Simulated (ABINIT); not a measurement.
## BAs (F-43m): G0W0 in ABINIT against the wavefunction cutoff in GW

How does the gap of BAs (F-43m) converge in the wavefunction cutoff in GW?

Calculated with ABINIT 10.8.3; PBE and many-body steps on it, plane waves.

### Step 1. Starting point

Symmetry: F-43m, No. 216, cubic system. Conventional cell: a = 4.777 Å, b = 4.777 Å, c = 4.777 Å, α = 90.00°, β = 90.00°, γ = 90.00°. Nearest to B lie 4 As at 2.07 Å. Nearest to As lie 4 B at 2.07 Å. Farther neighbours are not listed.

The cell and positions come from the Crystallography Open Database and are kept as given unless a step says otherwise.

### Step 2. Screening, 6×6×6 mesh, 70 bands, screening to 195.9 eV

This step: ABINIT 10.8.3; RPA screening on PBE, plane waves, norm-conserving pseudopotentials.

The RPA dielectric matrix is built and inverted for each q.

run.abi

```
acell 3*1.0 Angstrom
rprim 
  -0.000000000000 2.388500000000 2.388500000000
  2.388500000000 -0.000000000000 2.388500000000
  2.388500000000 2.388500000000 -0.000000000000
ntypat 2
znucl 5 33
natom 2
typat 1 2
xred 
  0.000000000000 0.000000000000 0.000000000000
  0.250000000000 0.250000000000 0.250000000000
pp_dirpath "pseudos"
pseudos "B.upf, As.upf"
ecut 38
ngkpt 6 6 6
nshiftk 1
shiftk 0 0 0
kptopt 1
chksymbreak 0
istwfk *1
occopt 1
irdwfk 1
optdriver 3
nband 70
ecuteps 7.2
inclvkb 2
awtr 1
symchi 1
ecutwfn 11.4
indata_prefix "in"
outdata_prefix "out"
tmpdata_prefix "tmp"
```

On the command line:

```bash
$ OMP_NUM_THREADS=1 mpirun -n 4 abinit run.abi > log
```

The log of the run:

```text
.Version 10.8.3 of ABINIT. v10.8.2 released Aug 2026.

 Symmetries : space group F-4 3 m (#216); Bravais cF (face-center cubic)
[... echo of the input left out ...]
== DATASET  1 ==================================================================
-   mpi_nproc: 4, omp_nthreads: 1 (-1 if OMP is not activated)

--- !DatasetInfo
iteration_state: {dtset: 1, }
dimensions: {natom: 2, nkpt: 16, mband: 70, nsppol: 1, nspinor: 1, nspden: 1, mpw: 347, }
cutoff_energies: {ecut:  11.4, pawecutdg:  -1.0, }
electrons: {nelect:   1.80000000E+01, charge:   0.00000000E+00, occopt:   1.00000000E+00, tsmear:   1.00000000E-02, }

 SCREENING: Calculation of the susceptibility and dielectric matrices

 Based on a program developped by R.W. Godby, V. Olevano, G. Onida, and L. Reining.
 Incorporated in ABINIT by V. Olevano, G.-M. Rignanese, and M. Torrent.
.Using double precision arithmetic ; gwpc =  8

[... cell and pseudopotentials left out ...]
--------------------------------------------------------------------------------

 ==== K-mesh for the wavefunctions ====
 Number of points in the irreducible wedge :    16
[... list of points left out ...]
 Together with 24 symmetry operations and time-reversal symmetry
 yields   216 points in the full Brillouin Zone.

 ==== Q-mesh for the screening function ====
 Number of points in the irreducible wedge :    16
[... list of points left out ...]
 Together with 24 symmetry operations and time-reversal symmetry
 yields   216 points in the full Brillouin Zone.

 setmesh: FFT mesh size selected  =    18x   18x   18
          total number of points  =         5832

 vcoul_init : cutoff-mode = AUXILIARY_FUNCTION
 q-points for optical limit:   1
     1)      0.000010    0.000020    0.000030

- screening: taking advantage of time-reversal symmetry
- Maximum band index for partially occupied states nbvw = 9
- Remaining bands to be divided among processors   nbcw = 61
- Number of bands treated by each node ~15

 Number of electrons calculated from density =   16.2220; Expected =   18.0000
 average of density, n =  0.088207
 r_s =    1.3936
 omega_plasma =   28.6489 [eV]

 calculating chi0 at frequencies [eV] :
  1    0.000000E+00    0.000000E+00
  2    0.000000E+00    2.864886E+01

--------------------------------------------------------------------------------
  q-point number  1        q = ( 0.000000, 0.000000, 0.000000) [r.l.u.]
--------------------------------------------------------------------------------
[... chi0 elements left out ...]
 For q-point:  0.000010 0.000020 0.000030
  dielectric constant =  10.5650
  dielectric constant without local fields =  11.5876

  Average fulfillment of the sum rule on Im[epsilon] for q-point    1 :     66.92  [%]
[... wings left out ...]
  q-point number  2        q = ( 0.166667, 0.000000, 0.000000) [r.l.u.]
--------------------------------------------------------------------------------
[... chi0 elements left out ...]
  Average fulfillment of the sum rule on Im[epsilon] for q-point    2 :    324.16  [%]

 [... 14 further q-points ...]
```

It took 39 s on 4 MPI ranks of Arm Neoverse V1, shared host; peak memory 0.4 GiB; 2.6 min of CPU time.

Numbers from this step:

- ε∞ with local fields, on this mesh, along the program's q direction: 10.56
- the same without local fields: 11.59
- plasma frequency: 28.65 eV
- plane waves in the screening matrix: 169

Local fields lower ε∞ by 9 %.

### Step 3. 11.4 Ha

This step: G0W0 on PBE, plane waves, norm-conserving pseudopotentials.

Changes to run.abi since step 2:

```diff
@@ -23,8 +23,17 @@
 irdwfk 1
-optdriver 3
+optdriver 4
 nband 70
+gwcalctyp 0
+ecutsigx 11.4
+symsigma 1
+nkptgw 2
+kptgw 
+  0.0000000000 0.0000000000 0.0000000000
+  0.3333333333 0.3333333333 0.0000000000
+bdgw 
+  7 12
+  8 11
 ecuteps 7.2
-inclvkb 2
-awtr 1
-symchi 1
+irdscr 1
+ppmodel 1
 ecutwfn 11.4
```

The log of the run:

```text
.Version 10.8.3 of ABINIT. v10.8.2 released Aug 2026.

 Symmetries : space group F-4 3 m (#216); Bravais cF (face-center cubic)
[... echo of the input left out ...]
== DATASET  1 ==================================================================
-   mpi_nproc: 4, omp_nthreads: 1 (-1 if OMP is not activated)

--- !DatasetInfo
iteration_state: {dtset: 1, }
dimensions: {natom: 2, nkpt: 16, mband: 70, nsppol: 1, nspinor: 1, nspden: 1, mpw: 347, }
cutoff_energies: {ecut:  11.4, pawecutdg:  -1.0, }
electrons: {nelect:   1.80000000E+01, charge:   0.00000000E+00, occopt:   1.00000000E+00, tsmear:   1.00000000E-02, }

 SIGMA: Calculation of the GW corrections

 Based on a program developped by R.W. Godby, V. Olevano, G. Onida, and L. Reining.
 Incorporated in ABINIT by V. Olevano, G.-M. Rignanese, and M. Torrent.
.Using double precision arithmetic ; gwpc =  8

[... cell and pseudopotentials left out ...]
--------------------------------------------------------------------------------

 ==== K-mesh for the wavefunctions ====
 Number of points in the irreducible wedge :    16
[... list of points left out ...]
 Together with 24 symmetry operations and time-reversal symmetry
 yields   216 points in the full Brillouin Zone.

 ==== Q-mesh for screening function ====
 Number of points in the irreducible wedge :    16
[... list of points left out ...]
 Together with 24 symmetry operations and time-reversal symmetry
 yields   216 points in the full Brillouin Zone.

 vcoul_init : cutoff-mode = AUXILIARY_FUNCTION
 q-points for optical limit:   1
     1)      0.000010    0.000020    0.000030
 setmesh: FFT mesh size selected  =    20x   20x   20
          total number of points  =         8000

 Number of electrons calculated from density =   16.2220; Expected =   18.0000
 average of density, n =  0.088207
 r_s =    1.3936
 omega_plasma =   28.6489 [eV]

 === KS Band Gaps ===
  >>>> For spin  1
   Minimum direct gap =   3.2922 [eV], located at k-point      :   0.0000  0.0000  0.0000
   Fundamental gap    =   1.2941 [eV], Top of valence bands at :   0.0000  0.0000  0.0000
                                       Bottom of conduction at :   0.3333  0.3333  0.0000
 SIGMA fundamental parameters:
 PLASMON POLE MODEL  1
 number of plane-waves for SigmaX                  331
 number of plane-waves for SigmaC and W            169
 number of plane-waves for wavefunctions           331
 number of bands                                    70
 number of independent spin polarizations            1
 number of spinorial components                      1
 number of k-points in IBZ                          16
 number of q-points in IBZ                          16
 number of symmetry operations                      24
 number of k-points in BZ                          216
 number of q-points in BZ                          216
 number of frequencies for dSigma/dE                 9
 frequency step for dSigma/dE [eV]                0.25
 number of omega for Sigma on real axis              0
 max omega for Sigma on real axis  [eV]           0.00
 zcut for avoiding poles [eV]                     0.10

 EPSILON^-1 parameters (SCR file):
 dimension of the eps^-1 matrix on file            169
 dimension of the eps^-1 matrix used               169
 number of plane-waves for wavefunctions           331
 number of bands                                    70
 number of q-points in IBZ                          16
 number of frequencies                               2
 number of real frequencies                          1
 number of imag frequencies                          1

 matrix elements of self-energy operator (all in [eV])

 Perturbative Calculation

--- !SelfEnergy_ee
iteration_state: {dtset: 1, }
kpoint     : [   0.000,    0.000,    0.000, ]
spin       : 1
KS_gap     :    3.292
QP_gap     :    4.075
Delta_QP_KS:    0.783
data: !SigmaeeData |
     Band     E0 <VxcDFT>   SigX SigC(E0)      Z dSigC/dE  Sig(E)    E-E0       E
        7   6.564 -13.711 -15.362   1.014   0.812  -0.232 -14.228  -0.517   6.048
        8   6.564 -13.711 -15.362   1.014   0.812  -0.232 -14.228  -0.517   6.048
        9   6.564 -13.711 -15.362   1.014   0.812  -0.232 -14.228  -0.517   6.048
       10   9.857 -12.608  -8.305  -3.977   0.816  -0.225 -12.342   0.267  10.123
       11   9.857 -12.608  -8.305  -3.977   0.816  -0.225 -12.342   0.267  10.123
       12   9.857 -12.608  -8.305  -3.977   0.816  -0.225 -12.342   0.267  10.123

--- !SelfEnergy_ee
iteration_state: {dtset: 1, }
kpoint     : [   0.333,    0.333,    0.000, ]
spin       : 1
KS_gap     :    4.745
QP_gap     :    5.744
Delta_QP_KS:    1.000
data: !SigmaeeData |
     Band     E0 <VxcDFT>   SigX SigC(E0)      Z dSigC/dE  Sig(E)    E-E0       E
        8   3.114 -12.994 -16.130   2.203   0.799  -0.251 -13.740  -0.746   2.368
        9   3.114 -12.994 -16.130   2.203   0.799  -0.251 -13.740  -0.746   2.368
       10   7.859 -11.226  -7.067  -3.851   0.823  -0.215 -10.973   0.254   8.112
       11   9.721 -10.726  -5.901  -4.464   0.823  -0.215 -10.428   0.297  10.018

== END DATASET(S) ==============================================================
================================================================================

 -outvars: echo values of variables after computation  --------
           etotal      0.0000000000E+00
            nband          70
             nkpt          16
          spgroup         216
 [... the other variables as echoed above ...]

 Calculation completed.
```

Elapsed: 9.4 s, on 4 MPI ranks; peak memory 0.46 GiB; 37 s of CPU time.

Numbers from this step:

| Quantity | Value |
| --- | --- |
| G0W0 gap on the points computed | 2.064 eV |
| starting gap on the mesh | 1.294 eV |
| k of the valence top | 0, 0, 0 |
| k of the conduction bottom | 0.3333, 0.3333, 0 |
| Z at the valence top | 0.812 |
| Z at the conduction bottom | 0.823 |
| least direct G0W0 gap on the computed points | 4.075 eV |

### Step 4. Screening, 6×6×6 mesh, 70 bands, screening to 195.9 eV

This step: RPA screening on PBE, plane waves, norm-conserving pseudopotentials.

Changes to run.abi since step 3:

```diff
@@ -23,18 +23,9 @@
 irdwfk 1
-optdriver 4
+optdriver 3
 nband 70
-gwcalctyp 0
-ecutsigx 11.4
-symsigma 1
-nkptgw 2
-kptgw 
-  0.0000000000 0.0000000000 0.0000000000
-  0.3333333333 0.3333333333 0.0000000000
-bdgw 
-  7 12
-  8 11
 ecuteps 7.2
-irdscr 1
-ppmodel 1
-ecutwfn 11.4
+inclvkb 2
+awtr 1
+symchi 1
+ecutwfn 19
 indata_prefix "in"
```

The log of the run:

```text
.Version 10.8.3 of ABINIT. v10.8.2 released Aug 2026.

 Symmetries : space group F-4 3 m (#216); Bravais cF (face-center cubic)
[... echo of the input left out ...]
== DATASET  1 ==================================================================
-   mpi_nproc: 4, omp_nthreads: 1 (-1 if OMP is not activated)

--- !DatasetInfo
iteration_state: {dtset: 1, }
dimensions: {natom: 2, nkpt: 16, mband: 70, nsppol: 1, nspinor: 1, nspden: 1, mpw: 745, }
cutoff_energies: {ecut:  19.0, pawecutdg:  -1.0, }
electrons: {nelect:   1.80000000E+01, charge:   0.00000000E+00, occopt:   1.00000000E+00, tsmear:   1.00000000E-02, }

 SCREENING: Calculation of the susceptibility and dielectric matrices

 Based on a program developped by R.W. Godby, V. Olevano, G. Onida, and L. Reining.
 Incorporated in ABINIT by V. Olevano, G.-M. Rignanese, and M. Torrent.
.Using double precision arithmetic ; gwpc =  8

[... cell and pseudopotentials left out ...]
--------------------------------------------------------------------------------

 ==== K-mesh for the wavefunctions ====
 Number of points in the irreducible wedge :    16
[... list of points left out ...]
 Together with 24 symmetry operations and time-reversal symmetry
 yields   216 points in the full Brillouin Zone.

 ==== Q-mesh for the screening function ====
 Number of points in the irreducible wedge :    16
[... list of points left out ...]
 Together with 24 symmetry operations and time-reversal symmetry
 yields   216 points in the full Brillouin Zone.

 setmesh: FFT mesh size selected  =    20x   20x   20
          total number of points  =         8000

 vcoul_init : cutoff-mode = AUXILIARY_FUNCTION
 q-points for optical limit:   1
     1)      0.000010    0.000020    0.000030

- screening: taking advantage of time-reversal symmetry
- Maximum band index for partially occupied states nbvw = 9
- Remaining bands to be divided among processors   nbcw = 61
- Number of bands treated by each node ~15

 Number of electrons calculated from density =   17.7988; Expected =   18.0000
 average of density, n =  0.096781
 r_s =    1.3512
 omega_plasma =   30.0089 [eV]

 calculating chi0 at frequencies [eV] :
  1    0.000000E+00    0.000000E+00
  2    0.000000E+00    3.000890E+01

--------------------------------------------------------------------------------
  q-point number  1        q = ( 0.000000, 0.000000, 0.000000) [r.l.u.]
--------------------------------------------------------------------------------
[... chi0 elements left out ...]
 For q-point:  0.000010 0.000020 0.000030
  dielectric constant =  10.6685
  dielectric constant without local fields =  11.7044

  Average fulfillment of the sum rule on Im[epsilon] for q-point    1 :     59.19  [%]
[... wings left out ...]
  q-point number  2        q = ( 0.166667, 0.000000, 0.000000) [r.l.u.]
--------------------------------------------------------------------------------
[... chi0 elements left out ...]
  Average fulfillment of the sum rule on Im[epsilon] for q-point    2 :     83.58  [%]

 [... 14 further q-points ...]
```

Elapsed: 34 s, on 4 MPI ranks; peak memory 0.48 GiB; 2.3 min of CPU time.

Numbers from this step:

```
ε∞ with local fields, on this mesh, along the program's q direction : 10.67
the same without local fields                                       : 11.70
plasma frequency                                                    : 30.01 eV
plane waves in the screening matrix                                 : 169
```

### Step 5. 19 Ha

The self-energy is evaluated for the states that the input lists, and the levels follow from it, in one-shot runs by the linearised quasiparticle equation.

This step: G0W0 on PBE, plane waves, norm-conserving pseudopotentials.

Changes to run.abi since step 4:

```diff
@@ -23,8 +23,17 @@
 irdwfk 1
-optdriver 3
+optdriver 4
 nband 70
+gwcalctyp 0
+ecutsigx 19
+symsigma 1
+nkptgw 2
+kptgw 
+  0.0000000000 0.0000000000 0.0000000000
+  0.3333333333 0.3333333333 0.0000000000
+bdgw 
+  7 12
+  8 11
 ecuteps 7.2
-inclvkb 2
-awtr 1
-symchi 1
+irdscr 1
+ppmodel 1
 ecutwfn 19
```

The log of the run:

```text
.Version 10.8.3 of ABINIT. v10.8.2 released Aug 2026.

 Symmetries : space group F-4 3 m (#216); Bravais cF (face-center cubic)
[... echo of the input left out ...]
== DATASET  1 ==================================================================
-   mpi_nproc: 4, omp_nthreads: 1 (-1 if OMP is not activated)

--- !DatasetInfo
iteration_state: {dtset: 1, }
dimensions: {natom: 2, nkpt: 16, mband: 70, nsppol: 1, nspinor: 1, nspden: 1, mpw: 745, }
cutoff_energies: {ecut:  19.0, pawecutdg:  -1.0, }
electrons: {nelect:   1.80000000E+01, charge:   0.00000000E+00, occopt:   1.00000000E+00, tsmear:   1.00000000E-02, }

 SIGMA: Calculation of the GW corrections

 Based on a program developped by R.W. Godby, V. Olevano, G. Onida, and L. Reining.
 Incorporated in ABINIT by V. Olevano, G.-M. Rignanese, and M. Torrent.
.Using double precision arithmetic ; gwpc =  8

[... cell and pseudopotentials left out ...]
--------------------------------------------------------------------------------

 ==== K-mesh for the wavefunctions ====
 Number of points in the irreducible wedge :    16
[... list of points left out ...]
 Together with 24 symmetry operations and time-reversal symmetry
 yields   216 points in the full Brillouin Zone.

 ==== Q-mesh for screening function ====
 Number of points in the irreducible wedge :    16
[... list of points left out ...]
 Together with 24 symmetry operations and time-reversal symmetry
 yields   216 points in the full Brillouin Zone.

 vcoul_init : cutoff-mode = AUXILIARY_FUNCTION
 q-points for optical limit:   1
     1)      0.000010    0.000020    0.000030
 setmesh: FFT mesh size selected  =    25x   25x   25
          total number of points  =        15625

 Number of electrons calculated from density =   17.7988; Expected =   18.0000
[...]
number of omega for Sigma on real axis              0
 max omega for Sigma on real axis  [eV]           0.00
 zcut for avoiding poles [eV]                     0.10

 EPSILON^-1 parameters (SCR file):
 dimension of the eps^-1 matrix on file            169
 dimension of the eps^-1 matrix used               169
 number of plane-waves for wavefunctions           725
 number of bands                                    70
 number of q-points in IBZ                          16
 number of frequencies                               2
 number of real frequencies                          1
 number of imag frequencies                          1

 matrix elements of self-energy operator (all in [eV])

 Perturbative Calculation

--- !SelfEnergy_ee
iteration_state: {dtset: 1, }
kpoint     : [   0.000,    0.000,    0.000, ]
spin       : 1
KS_gap     :    3.292
QP_gap     :    4.083
Delta_QP_KS:    0.791
data: !SigmaeeData |
     Band     E0 <VxcDFT>   SigX SigC(E0)      Z dSigC/dE  Sig(E)    E-E0       E
        7   6.564 -13.667 -15.484   0.985   0.806  -0.241 -14.337  -0.670   5.895
        8   6.564 -13.667 -15.484   0.985   0.806  -0.241 -14.337  -0.670   5.895
        9   6.564 -13.667 -15.484   0.985   0.806  -0.241 -14.337  -0.670   5.895
[...]
--- !SelfEnergy_ee
iteration_state: {dtset: 1, }
kpoint     : [   0.333,    0.333,    0.000, ]
spin       : 1
KS_gap     :    4.745
QP_gap     :    5.843
Delta_QP_KS:    1.098
data: !SigmaeeData |
     Band     E0 <VxcDFT>   SigX SigC(E0)      Z dSigC/dE  Sig(E)    E-E0       E
[...]
10   7.859 -11.285  -7.201  -3.873   0.816  -0.226 -11.114   0.171   8.030
       11   9.721 -10.811  -6.045  -4.492   0.814  -0.228 -10.588   0.223   9.944

== END DATASET(S) ==============================================================
================================================================================

 -outvars: echo values of variables after computation  --------
           etotal      0.0000000000E+00
            nband          70
             nkpt          16
          spgroup         216
 [... the other variables as echoed above ...]

 Calculation completed.
```

It took 9.3 s on 4 MPI ranks; peak memory 0.52 GiB.

This step gave:

```yaml
g0w0_gap_on_the_points_computed: 2.135 eV
starting_gap_on_the_mesh: 1.294 eV
k_of_the_valence_top: 0, 0, 0
k_of_the_conduction_bottom: 0.3333, 0.3333, 0
z_at_the_valence_top: 0.806
z_at_the_conduction_bottom: 0.816
least_direct_g0w0_gap_on_the_computed_points: 4.083 eV
```

The gap on the mesh goes from 1.29 eV to 2.13 eV, a correction of +0.84 eV.

(Part 1 of 2 ends here.)

[Paths, hosts, dates, memory and timing lines, banners, echoed tables and standing remarks are left out of the program output.]

[Logs are printed without paths, hosts, clocks, repeated set-up lines and the standing remarks that a program may print on its own settings, such as how far it seeks lower states.]

[Runs of the session that timed out or met a known fault of the program may be left out.]

[Hosts, paths, dates, database ids (printed as entryN), source tags and the programs' standing remarks are cut or masked in the printed files.]

[G0W0 gaps are taken among the corrected bands and points alone; a level outside them can change the order at an edge.]

[Where the unnamed code stands beside ABINIT at settings called matched, ABINIT's density can come from a denser mesh and the files from another edition; pairs whose starting gaps differed by over 0.03 eV were left out, so agreement reads better than it is.]
